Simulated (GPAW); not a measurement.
# Core-hole calculation of the Si K edge in CaSi2 (P-3m1), part 2 of 2

What does one-electron theory with a core hole give for the Si K edge of CaSi2 (P-3m1)?

GPAW 26.7.0; X-ray absorption from dipole matrix elements to empty bands, plane-wave PAW LDA.

So far. Step 2 (Ground state of the crystal): The mesh shows no gap, so the system is treated as a metal and the core electron is put at the Fermi level (neutral cell). Step 3 (Spectrum without a core hole, Si atom 2): Main maxima below 24 eV (height): 1.9 eV (1.41), 4.0 eV (1.04), 6.5 eV (1.37), 11.1 eV (1.38), 15.2 eV (1.03) and 20.8 eV (0.97). A K edge sees empty p states on the absorber.

### Step 5. Spectrum with XCH, Si atom 2

The holes are 6.7 Å apart. In GPAW the data set carries the hole's charge, so charge=0 means a charged cell and charge=-1 a neutral one. The excited electron is kept in the cell, where it fills the lowest empty states and screens the hole. After the field has converged, empty bands are computed with the density fixed and the dipole matrix elements are summed.

Contents of xas.py:

```python
import numpy as np
from ase import Atoms
from ase.parallel import parprint, paropen
from gpaw import GPAW, PW, FermiDirac, Mixer, MixerDif, setup_paths
from gpaw.test import gen
setup_paths.insert(0, '.')
gen('Si', name='fch1s', xcname='LDA', corehole=(1, 0, 1), write_xml=True)
from gpaw.mpi import world
world.barrier()

atoms = Atoms('Ca6Si12',
    cell=[[5.775, -3.3341978, 0],
     [-5.775, -3.3341978, 0],
     [0, 0, -10.4]],
    scaled_positions=[[0, 0, 0],
     [0.66666667, 0.33333333, 0],
     [0, 0, 0.5],
     [0.33333333, 0.66666667, 0],
     [0.66666667, 0.33333333, 0.5],
     [0.33333333, 0.66666667, 0.5],
     [0, 0.66666667, 0.7],
     [0.66666667, 0, 0.7],
     [0, 0.66666667, 0.2],
     [0.33333333, 0.33333333, 0.7],
     [0.66666667, 0, 0.2],
     [0.33333333, 0.33333333, 0.2],
     [0.66666667, 0.66666667, 0.8],
     [0.33333333, 0, 0.8],
     [0.66666667, 0.66666667, 0.3],
     [0, 0.33333333, 0.8],
     [0.33333333, 0, 0.3],
     [0, 0.33333333, 0.3]],
    pbc=True)
atoms.calc = calc = GPAW(legacy_gpaw=True, mode=PW(430), xc='LDA', setups={6: 'fch1s'},
    kpts={'size': (3, 3, 2), 'gamma': True}, occupations=FermiDirac(0.1),
    charge=-1, mixer=Mixer(0.1, 5, 50), maxiter=150,
    convergence={'density': 0.0001}, txt='scf.txt')
energy = atoms.get_potential_energy() + calc.get_reference_energy()
ef = calc.get_fermi_level()
out = dict(energy=energy, fermi=ef, forces=atoms.get_forces().tolist())
parprint(f'all-electron energy {energy:.4f} eV, Fermi level {ef:.4f} eV')
ev = np.array([[calc.get_eigenvalues(k, s) for k in range(len(calc.get_ibz_k_points()))] for s in range(calc.get_number_of_spins())])
out['homo'], out['lumo'], out['counts'] = ev[ev < ef].max(), ev[ev > ef].min(), sorted(set((ev < ef).sum((0, 2)).tolist()))
out['filled'] = (ev[:, 0] < ef).sum(1).tolist()

from ase.units import Ha
from gpaw.xas import dipole_matrix_elements
nb = int(calc.get_number_of_electrons() / 2) + 240
top, nb = nb, nb + 8 + nb // 12
nscf = calc.fixed_density(kpts={'size': (4, 4, 2), 'gamma': True}, nbands=nb,
    convergence={'bands': top, 'eigenstates': 1e-5}, maxiter=60, txt='nscf.txt')
cell = atoms.cell.array
ops = [cell.T @ U.T @ np.linalg.inv(cell.T) for U in nscf.wfs.kd.symmetry.op_scc]
E = np.arange(-6, 34, 0.1)
fwhm = np.interp(E, [4, 25], [0.9, 3.5])
Y, X, zero, highest = 0, 0, 1e9, 1e9
for spin in range(nscf.get_number_of_spins()):
    wfs = nscf.wfs
    A = dipole_matrix_elements(wfs.setups[6])
    eps = np.zeros((wfs.kd.nibzkpts, nb))
    d = np.zeros((3, A.shape[1], wfs.kd.nibzkpts, nb), complex)
    for kpt in wfs.kpt_u:
        if kpt.s == spin and 6 in kpt.P_ani:
            eps[kpt.k] = kpt.eps_n * Ha
            d[:, :, kpt.k] = (kpt.weight * wfs.nspins / 2) ** 0.5 * np.inner(A, kpt.P_ani[6])
    world.sum(eps)
    world.sum(d)
    T = np.einsum('amkn,bmkn->abkn', d, d.conj()).real
    T = sum(np.einsum('ai,ijkn,bj->abkn', R, T, R) for R in ops) / len(ops)
    empty = eps > ef
    zero, highest = min(zero, eps[empty].min()), min(highest, eps[:, top - 1].min())
    lines = [(eps, T, empty)] if spin == 0 else lines + [(eps, T, empty)]
for eps, T, empty in lines:
    f = np.einsum('aakn->akn', T).reshape(3, -1)
    x = eps.ravel() - zero
    w = np.interp(x, E, fwhm) / 2.35482
    g = np.exp(-0.5 * ((E[:, None] - x) / w) ** 2) / (w * (2 * np.pi) ** 0.5)
    Y = Y + (f * empty.ravel()) @ g.T
    X = X + (f * ~empty.ravel()) @ g.T
out.update(E=E.round(2).tolist(), xas=Y.tolist(), xes=X.tolist(), zero=zero, valid=highest - zero, nk=len(eps), nb=nb)
for i in range(0, len(E), 10):
    parprint(f'{E[i]:7.2f}', *(f'{v:10.3e}' for v in Y[:, i]))
import json
with paropen('out.json', 'w') as f:
    json.dump(out, f)
```

The run is started by

```sh
$ OMP_NUM_THREADS=1 mpirun -n 4 gpaw python xas.py
```

Numbers of over 12 decimals in the logs are rounded to 6 here.

Log:

```text
Input parameters:
  charge: -1
  convergence: {density: 0.0001}
  kpts: {gamma: True,
         size: (3, 3, 2)}
  maxiter: 150
  mixer: {backend: pulay,
          beta: 0.1,
          method: separate,
          nmaxold: 5,
          weight: 50}
  mode: {ecut: 430.0,
         name: pw}
  occupations: {fixmagmom: False,
                name: fermi-dirac,
                width: 0.1}
  setups: {6: fch1s}

Initialize ...

[... PAW data sets ...]

Reference energy: -203249.443846  # eV

Spin-paired calculation

[... convergence settings ...]
Symmetries present (total): 1
  [... symmetry matrices ...]

18 k-points: 3 x 3 x 2 Monkhorst-Pack grid + [0.000000,0.000000,1/4]
10 k-points in the irreducible part of the Brillouin zone
       k-points in crystal coordinates                weights
   0:     0.00000000    0.00000000    0.00000000          1/18
   1:     0.00000000    0.00000000    0.50000000          1/18
   2:     0.00000000    0.33333333    0.00000000          2/18
   3:     0.00000000    0.33333333    0.50000000          2/18
   4:     0.33333333   -0.33333333    0.00000000          2/18
   5:     0.33333333   -0.33333333    0.50000000          2/18
   6:     0.33333333    0.00000000    0.00000000          2/18
   7:     0.33333333    0.00000000    0.50000000          2/18
   8:     0.33333333    0.33333333    0.00000000          2/18
   9:     0.33333333    0.33333333    0.50000000          2/18

Wave functions: Plane wave expansion
  Cutoff energy: 430.000 eV
  Number of coefficients (min, max): 8096, 8160
  Pulay-stress correction: 0.000000 eV/Ang^3 (de/decut=0.000000)
  Using FFTW library
  Wavefunction extrapolation:
    Improved wavefunction reuse through dual PAW basis

Occupation numbers: Fermi-Dirac:
  width: 0.1000  # eV

Eigensolver
   Davidson(niter=2)

Densities:
  Coarse grid: 32*32*50 grid
  Fine grid: 64*64*100 grid
  Total Charge: 0.000000

Density mixing:
  Method: separate
  Backend: pulay
  Linear mixing parameter: 0.1
  old densities: 5
  Width of damping distribution: 1.1
  Damping of long wavelength oscillations: 50

[... Hamiltonian set-up ...]
Number of atoms: 18
Number of atomic orbitals: 78
Number of bands in calculation: 70
Number of valence electrons: 109
Bands to converge: occupied

... initialized

Initializing position-dependent things.

Density initialized from atomic densities
Creating initial wave functions:
  70 bands from LCAO basis set

                   Ca

             Ca       Ca
        Si        Si        Si
              Si       Si

                 SiCa

             Ca       Ca

        Si    Si  Si   Si   Si

                 Si

Atomic positions and initial magnetic moments

Positions:
   0 Ca     0.000000    0.000000    0.000000    ( 0.0000,  0.0000,  0.0000)
   1 Ca     1.925000   -3.334198    0.000000    ( 0.0000,  0.0000,  0.0000)
   2 Ca     0.000000    0.000000   -5.200000    ( 0.0000,  0.0000,  0.0000)
   3 Ca    -1.925000   -3.334198    0.000000    ( 0.0000,  0.0000,  0.0000)
   4 Ca     1.925000   -3.334198   -5.200000    ( 0.0000,  0.0000,  0.0000)
   5 Ca    -1.925000   -3.334198   -5.200000    ( 0.0000,  0.0000,  0.0000)
   6 Si    -3.850000   -2.222799   -7.280000    ( 0.0000,  0.0000,  0.0000)
[...]
15 Si    -1.925000   -1.111399   -8.320000    ( 0.0000,  0.0000,  0.0000)
  16 Si     1.925000   -1.111399   -3.120000    ( 0.0000,  0.0000,  0.0000)
  17 Si    -1.925000   -1.111399   -3.120000    ( 0.0000,  0.0000,  0.0000)

Unit cell:
           periodic     x           y           z      points  spacing
  1. axis:    yes    5.775000   -3.334198    0.000000    32     0.1805
  2. axis:    yes   -5.775000   -3.334198    0.000000    32     0.1805
  3. axis:    yes    0.000000    0.000000  -10.400000    50     0.2080

  Lengths:   6.668396   6.668396  10.400000
  Angles:   90.000000  90.000000 120.000000

Effective grid spacing dv^(1/3) = 0.1985

iter:   1  -109.704079
iter:   2  -103.123650   -0.61  -0.96
iter:   3  -102.410090   -1.25  -1.11
iter:   4  -102.047787   -1.52  -1.19
iter:   5  -102.093247   -1.85  -1.33
iter:   6  -102.097818c  -2.23  -1.53
iter:   7  -102.084096c  -2.65  -2.13
iter:   8  -102.068741c  -3.25  -2.27
iter:   9  -102.065414c  -3.51  -2.48
iter:  10  -102.064662c  -3.91  -2.68
iter:  11  -102.064300c  -4.27  -2.92
iter:  12  -102.063781c  -4.73  -3.18
iter:  13  -102.063686c  -5.01  -3.41
iter:  14  -102.063686c  -5.33  -3.64
iter:  15  -102.063657c  -5.71  -3.76
iter:  16  -102.063672c  -6.04  -4.10c
iter:  17  -102.063678c  -6.39  -4.27c
iter:  18  -102.063687c  -6.79  -4.39c
iter:  19  -102.063690c  -7.22  -4.60c
iter:  20  -102.063696c  -7.58c -4.75c

Converged after 20 iterations.

Dipole moment: (-0.011375, -0.006567, -0.192440) |e|*Ang

Energy contributions relative to reference atoms: (reference = -203249.443846)

Kinetic:        +72.741758
Potential:      -52.110923
External:        +0.000000
XC:            -118.914825
Entropy (-ST):   -0.139051
Local:           -3.710181
SIC:             +0.000000
--------------------------
Free energy:   -102.133222
Extrapolated:  -102.063696

Showing only first 2 kpts
 Kpt  Band  Eigenvalues  Occupancy
  0    52      5.23679    1.99986
  0    53      6.12453    1.34080
  0    54      6.12453    1.34080
  0    55      6.63406    0.02461

  1    52      5.18275    1.99992
  1    53      5.18275    1.99992
  1    54      6.73873    0.00871
[...]
Fermi level: 6.19553

No gap
No difference between direct/indirect transitions

Forces in eV/Ang:
  0 Ca   -0.02630   -0.01519   -0.20321
  1 Ca   -0.00000    0.03037   -0.20321
  2 Ca    0.00268    0.00155    0.01596
  3 Ca    0.02630   -0.01518   -0.20321
  4 Ca    0.00000   -0.00309    0.01596
  5 Ca   -0.00268    0.00154    0.01596
  6 Si    0.00000    0.00000   -0.78530
[...]
15 Si   -0.16159   -0.09329    0.91341
 16 Si   -0.00000    0.00973    0.80172
 17 Si   -0.00843   -0.00487    0.80172
Scalar-relativistic atomic LDA calculation for Si (Silicon, Z=14)
Core hole in 1s state (1s occupation: 1.0)
450 radial gridpoints.
|------------------------------------------------|
|------------------------------------------------|
[... the atom generator's iteration count ...]

Energy contributions:
-------------------------
Kinetic:     +220.780583
XC:           -16.024777
Potential:   -425.439960
-------------------------
Total:       -220.684154

state      eigenvalue         ekin         rmax
-----------------------------------------------
1s^1.0 :   -70.908741    95.421565        0.072
2s^2.0 :    -6.456485    14.802915        0.434
2p^6.0 :    -4.992185    14.606350        0.356
3s^2.0 :    -0.832237     2.282916        1.576
3p^2.0 :    -0.531202     1.774628        1.742
-----------------------------------------------
(units: Bohr and Hartree)

Generating PAW setup
Kinetic energy of the core from tauc = 213.098295270902
Cutoffs:
rc(s)=2.000
rc(p)=2.000
rc(d)=2.000
rc(vbar)=1.800
rc(comp)=2.000
rc(nct)=2.000

Kinetic energy of the core states: 212.665494
Charge: 1.0
Core electrons: 9.0
Valence electrons: 4.0
Pseudo-core charge: 0.076274
Shape function alpha=2.500
Pseudo-electron charge 4.459138
state    eigenvalue         norm
--------------------------------
3s(2) :    -0.832237     1.189334
*s    :     0.167763
3p(2) :    -0.531202     1.002098
*p    :     0.468798
*d    :     0.000000
--------------------------------

Diagonalizing with gridspacing h=0.050

state   all-electron     PAW
-------------------------------
3s:      -0.832237    -0.832487
3p:      -0.531202    -0.531501
*d:                   -0.147046
*f:                   -0.019078
-------------------------------
all-electron energy -203351.5075 eV, Fermi level 6.1955 eV
[...]
31.00  3.684e-06  3.681e-06  4.251e-06
  32.00  3.161e-06  3.155e-06  3.906e-06
  33.00  2.566e-06  2.559e-06  3.113e-06
```

Elapsed: 7.1 min, on 4 MPI ranks of Arm Neoverse V2, shared host; peak memory 0.7 GiB; 28 min of CPU time.

The Si K spectrum, Si atom 2, excited-electron core hole (neutral cell) (energy from the lowest empty level; intensity scaled to a mean of 1 over the first 20 eV; polarised curves are means over the symmetry-equivalent atoms):

| E (eV) | isotropic | ε ⊥ c | ε ∥ c |
| --- | --- | --- | --- |
| -2.00 | 0.00 | 0.00 | 0.00 |
| -1.25 | 0.00 | 0.00 | 0.00 |
| -0.50 | 0.14 | 0.11 | 0.21 |
| 0.25 | 1.11 | 1.15 | 1.03 |
| 1.00 | 1.70 | 1.87 | 1.35 |
| 1.75 | 1.37 | 1.46 | 1.18 |
| 2.50 | 0.85 | 0.97 | 0.60 |
| 3.25 | 1.08 | 1.12 | 0.98 |
| 4.00 | 1.28 | 1.20 | 1.42 |
| 4.75 | 1.27 | 1.12 | 1.56 |
| 5.50 | 1.18 | 1.03 | 1.48 |
| 6.25 | 1.10 | 1.09 | 1.12 |
| 7.00 | 1.11 | 1.18 | 0.99 |
| 7.75 | 1.08 | 1.10 | 1.03 |
| 8.50 | 1.08 | 1.14 | 0.98 |
| 9.25 | 1.01 | 1.13 | 0.77 |
| 10.00 | 1.04 | 1.16 | 0.80 |
| 10.75 | 1.04 | 1.10 | 0.92 |
| 11.50 | 0.92 | 0.93 | 0.90 |
| 12.25 | 0.81 | 0.82 | 0.80 |
| 13.00 | 0.79 | 0.79 | 0.78 |
| 13.75 | 0.80 | 0.79 | 0.81 |
| 14.50 | 0.80 | 0.79 | 0.82 |
| 15.25 | 0.78 | 0.78 | 0.80 |
| 16.00 | 0.76 | 0.77 | 0.74 |
| 16.75 | 0.74 | 0.77 | 0.68 |
| 17.50 | 0.76 | 0.79 | 0.69 |
| 18.25 | 0.80 | 0.83 | 0.74 |
| 19.00 | 0.83 | 0.86 | 0.77 |
| 19.75 | 0.83 | 0.86 | 0.78 |
| 20.50 | 0.81 | 0.83 | 0.78 |
| 21.25 | 0.79 | 0.79 | 0.80 |
| 22.00 | 0.78 | 0.75 | 0.83 |
| 22.75 | 0.75 | 0.69 | 0.86 |
| 23.50 | 0.71 | 0.63 | 0.87 |
| 24.25 | 0.67 | 0.58 | 0.84 |
| 25.00 | 0.64 | 0.57 | 0.79 |
| 25.75 | 0.64 | 0.59 | 0.73 |
| 26.50 | 0.66 | 0.64 | 0.69 |
| 27.25 | 0.70 | 0.70 | 0.69 |
| 28.00 | 0.74 | 0.76 | 0.70 |

Main maxima below 24 eV (height): 1.0 eV (1.70), 4.3 eV (1.30), 10.4 eV (1.06) and 19.3 eV (0.83). 

The total-energy difference is 1843.43 eV. One term is added: -14.86 eV, since the hole is spin-paired here and a spin-polarised one costs that much less in the free atom (computed apart). The photon energy is then 1828.57 eV. The tabulated edge of the element is 1839 eV. The functional leaves an error in such absolute values: in the free atom LDA prices this hole 7.8 eV below PBE (computed apart), and PBE is itself good to a few eV.

### Step 6. Spectrum with FCH, Si atom 2

The holes are 6.7 Å apart. In GPAW the data set carries the hole's charge, so charge=0 means a charged cell and charge=-1 a neutral one. The excited electron is left out and a uniform background balances the charge. After the field has converged, empty bands are computed with the density fixed and the dipole matrix elements are summed.

Changed against the first core-hole run: core hole to FCH.

Changes to xas.py since step 5:

```diff
@@ -35,3 +35,3 @@
     kpts={'size': (3, 3, 2), 'gamma': True}, occupations=FermiDirac(0.1),
-    charge=-1, mixer=Mixer(0.1, 5, 50), maxiter=150,
+    charge=0, mixer=Mixer(0.1, 5, 50), maxiter=150,
     convergence={'density': 0.0001}, txt='scf.txt')
```

Log:

```text
Input parameters:
  convergence: {density: 0.0001}
  kpts: {gamma: True,
         size: (3, 3, 2)}
  maxiter: 150
  mixer: {backend: pulay,
          beta: 0.1,
          method: separate,
          nmaxold: 5,
          weight: 50}
  mode: {ecut: 430.0,
         name: pw}
  occupations: {fixmagmom: False,
                name: fermi-dirac,
                width: 0.1}
  setups: {6: fch1s}

Initialize ...

[...]
*p    :     0.468798
*d    :     0.000000
--------------------------------

Diagonalizing with gridspacing h=0.050

state   all-electron     PAW
-------------------------------
3s:      -0.832237    -0.832487
3p:      -0.531202    -0.531501
*d:                   -0.147046
*f:                   -0.019078
-------------------------------
all-electron energy -203357.5698 eV, Fermi level 5.8286 eV
[...]
32.00  3.290e-06  3.296e-06  4.059e-06
  33.00  2.721e-06  2.724e-06  3.400e-06
[key lines of the parts left out:]
Converged after 17 iterations.
Dipole moment: (-0.005555, -0.003207, -0.333398) |e|*Ang
Free energy:   -108.167882
Fermi level: 5.82862
```

The job ended after 7 min (4 MPI ranks; peak memory 0.69 GiB).

| E (eV) | first run | this run |
| --- | --- | --- |
| -2.0 | 0.00 | 0.00 |
| -1.0 | 0.01 | 0.00 |
| 0.0 | 0.70 | 0.42 |
| 1.0 | 1.70 | 1.69 |
| 2.0 | 1.11 | 1.42 |
| 3.0 | 0.97 | 0.86 |
| 4.0 | 1.28 | 1.23 |
| 5.0 | 1.24 | 1.26 |
| 6.0 | 1.12 | 1.16 |
| 7.0 | 1.11 | 1.12 |
| 8.0 | 1.09 | 1.07 |
| 9.0 | 1.03 | 1.07 |
| 10.0 | 1.04 | 1.01 |
| 11.0 | 1.01 | 1.04 |
| 12.0 | 0.84 | 0.89 |
| 13.0 | 0.79 | 0.79 |
| 14.0 | 0.80 | 0.79 |
| 15.0 | 0.79 | 0.79 |
| 16.0 | 0.76 | 0.77 |
| 17.0 | 0.74 | 0.75 |
| 18.0 | 0.79 | 0.77 |
| 19.0 | 0.83 | 0.82 |
| 20.0 | 0.83 | 0.83 |
| 21.0 | 0.80 | 0.81 |
| 22.0 | 0.78 | 0.78 |
| 23.0 | 0.73 | 0.75 |
| 24.0 | 0.68 | 0.70 |
| 25.0 | 0.64 | 0.65 |
| 26.0 | 0.64 | 0.64 |
| 27.0 | 0.68 | 0.67 |
| 28.0 | 0.74 | 0.73 |

Against the first run the r.m.s. difference is 9 %. The highest intensity below 16 eV goes from 1.0 eV (1.70) to 1.2 eV (1.73).

The photon energy of the zero moves by -0.21 eV.

### Step 7. What the core hole does

Both curves are counted from their own zero, so only the shift of weight within the empty states shows.

| E (eV) | no hole | XCH |
| --- | --- | --- |
| -2.0 | 0.00 | 0.00 |
| -1.0 | 0.00 | 0.01 |
| 0.0 | 0.16 | 0.70 |
| 1.0 | 0.93 | 1.70 |
| 2.0 | 1.39 | 1.11 |
| 3.0 | 0.84 | 0.97 |
| 4.0 | 1.04 | 1.28 |
| 5.0 | 0.92 | 1.24 |
| 6.0 | 1.23 | 1.12 |
| 7.0 | 1.29 | 1.11 |
| 8.0 | 1.03 | 1.09 |
| 9.0 | 1.01 | 1.03 |
| 10.0 | 1.09 | 1.04 |
| 11.0 | 1.37 | 1.01 |
| 12.0 | 1.14 | 0.84 |
| 13.0 | 0.81 | 0.79 |
| 14.0 | 0.88 | 0.80 |
| 15.0 | 1.03 | 0.79 |
| 16.0 | 0.97 | 0.76 |
| 17.0 | 0.82 | 0.74 |
| 18.0 | 0.77 | 0.79 |
| 19.0 | 0.85 | 0.83 |
| 20.0 | 0.95 | 0.83 |
| 21.0 | 0.97 | 0.80 |
| 22.0 | 0.94 | 0.78 |
| 23.0 | 0.87 | 0.73 |
| 24.0 | 0.80 | 0.68 |
| 25.0 | 0.73 | 0.64 |
| 26.0 | 0.73 | 0.64 |
| 27.0 | 0.76 | 0.68 |
| 28.0 | 0.79 | 0.74 |

With each curve scaled to its own mean, the area from −2 to 6 eV with the hole is 7.6 against 5.8, and the centre of weight from −1 to 20 eV moves by -0.9 eV: the hole pulls the absorber's empty states down.

### Step 8. Results

| Quantity | Value |
| --- | --- |
| absorber and edge | Si K, atom 2 of the ground-state input (counted from 1) |
| surroundings | 3 Si at 2.45 Å and 3 Ca at 3.04 Å (distorted octahedral, site symmetry 3m) |
| highest intensity below 16 eV | 1.0 eV above the zero, height 1.70 |
| photon energy of the zero, with the added terms | 1828.6 eV (raw 1843.4 eV; LDA puts this hole about 8 eV below PBE, itself good to a few eV) |

In words: The Si K edge of atom 2, with 3 Si at 2.45 Å and 3 Ca at 3.04 Å (distorted octahedral, site symmetry 3m), has its highest intensity of the first 16 eV at 1.0 eV above the zero, near 1830 eV in photon energy (LDA puts this hole about 8 eV below PBE, itself good to a few eV), 1.7 times the mean level of the first 20 eV (Gaussian full width 0.9 eV up to 4 eV, rising linearly to 3.5 eV at 25 eV). With each curve scaled to its own mean, the area from −2 to 6 eV with the hole is 7.6 against 5.8, and the centre of weight from −1 to 20 eV moves by -0.9 eV: the hole pulls the absorber's empty states down. Changing the core hole to FCH alters the shape by 9 % r.m.s., a modest effect on the whole. At the Si K edge of atom 2 polarisation matters most near 5.1 eV, where the curves differ by 0.5 on this scale. The mesh is coarse (0.30 Å⁻¹ between points), so small maxima may be mesh ripples. The structure is a published determination, not relaxed.

[Banner, clock and machine lines of the logs are left out without a mark of their own.]

[Logs are printed without paths, hosts, clocks, repeated set-up lines and the standing remarks that a program may print on its own settings, such as how far it seeks lower states.]

[Hosts, paths, dates, database ids (printed as entryN), source tags and the programs' standing remarks are cut or masked in the printed files.]

[Lists of maxima count a maximum above −3 eV only where it reaches 4 % of the highest in the window and stands out from its surroundings by 2 % of it (1.5 % where it reaches 55 %); shoulders and weaker maxima are passed over, and of the rest the first, up to two pre-edge ones and the few strongest are named.]
